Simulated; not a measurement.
Wanted: a low index with the onset over 4 eV, as computed with an electronic-structure code, LDA, independent particles, without spin-orbit coupling.

Problem. Which candidate fits best?
A. BN (P6_3mc)
B. GaAs (F-43m)
C. H2CClF (P2_1)
D. BaTiO3 (Pm-3m)
E. Bi2Se3 (R-3m)

Solution. C. H2CClF: onset 5.85 eV, n(1550 nm) = 1.64, ε∞ 2.69/2.45/2.73; Bi2Se3: onset 0.55 eV, n(1550 nm) = 5.59, ε∞ 27.30/26.03; BaTiO3: onset 1.85 eV, n(1550 nm) = 2.69, ε∞ 7.04; BN: onset 8.39 eV, n(1550 nm) = 2.17, ε∞ 4.70/4.86; GaAs: onset 0.52 eV, n(1550 nm) = 4.03, ε∞ 15.88. Onset means α over 10⁴ cm⁻¹ along the first axis, or the direct gap if that lies higher, at a semilocal gap, which is as a rule too small; an indirect gap lets a real crystal absorb weakly lower down.

Wall times in the study that this comes from, which may hold more runs than are used here (cutoff 420 eV), on shared hosts:

| run | level | formula | atoms | k-mesh | dense mesh | hardware | wall time |
| --- | --- | --- | --- | --- | --- | --- | --- |
| SCF and bands | PBE | Bi2Se3 | 5 | 6×6×6 | – | 4 threads of Arm Neoverse V1 | 6.6 s |
| SCF and optical response | LDA | Bi2Se3 | 5 | 6×6×6 | 6×6×6 | 4 threads of Arm Neoverse V1 | 4.4 min |
| SCF and bands | PBE | BaTiO3 | 5 | 6×6×6 | – | 4 threads of Intel Xeon Platinum 8259CL at 2.50GHz (Skylake/Cascade Lake) | 7.3 s |
| SCF and optical response | LDA | BaTiO3 | 5 | 6×6×6 | 6×6×6 | 4 threads of Intel Xeon Platinum 8259CL at 2.50GHz (Skylake/Cascade Lake) | 14 s |
| SCF and bands | PBE | H2CClF | 10 | 5×6×4 | – | 4 threads of Arm Neoverse V1 | 9.1 s |
| SCF and optical response | LDA | H2CClF | 10 | 5×6×4 | 6×6×4 | 4 threads of Arm Neoverse V1 | 65 s |
| SCF and bands | PBE | BN | 4 | 10×10×5 | – | 4 threads of Intel Xeon Platinum 8488C (Sapphire Rapids) | 0.65 s |
| SCF and optical response | LDA | BN | 4 | 10×10×5 | 12×12×6 | 4 threads of Intel Xeon Platinum 8488C (Sapphire Rapids) | 15 s |
| SCF and bands | PBE | GaAs | 2 | 7×7×7 | – | 4 threads of Intel Xeon Platinum 8488C (Sapphire Rapids) | 2.3 s |
| SCF and optical response | LDA | GaAs | 2 | 7×7×7 | 8×8×8 | 4 threads of Intel Xeon Platinum 8488C (Sapphire Rapids) | 10 s |
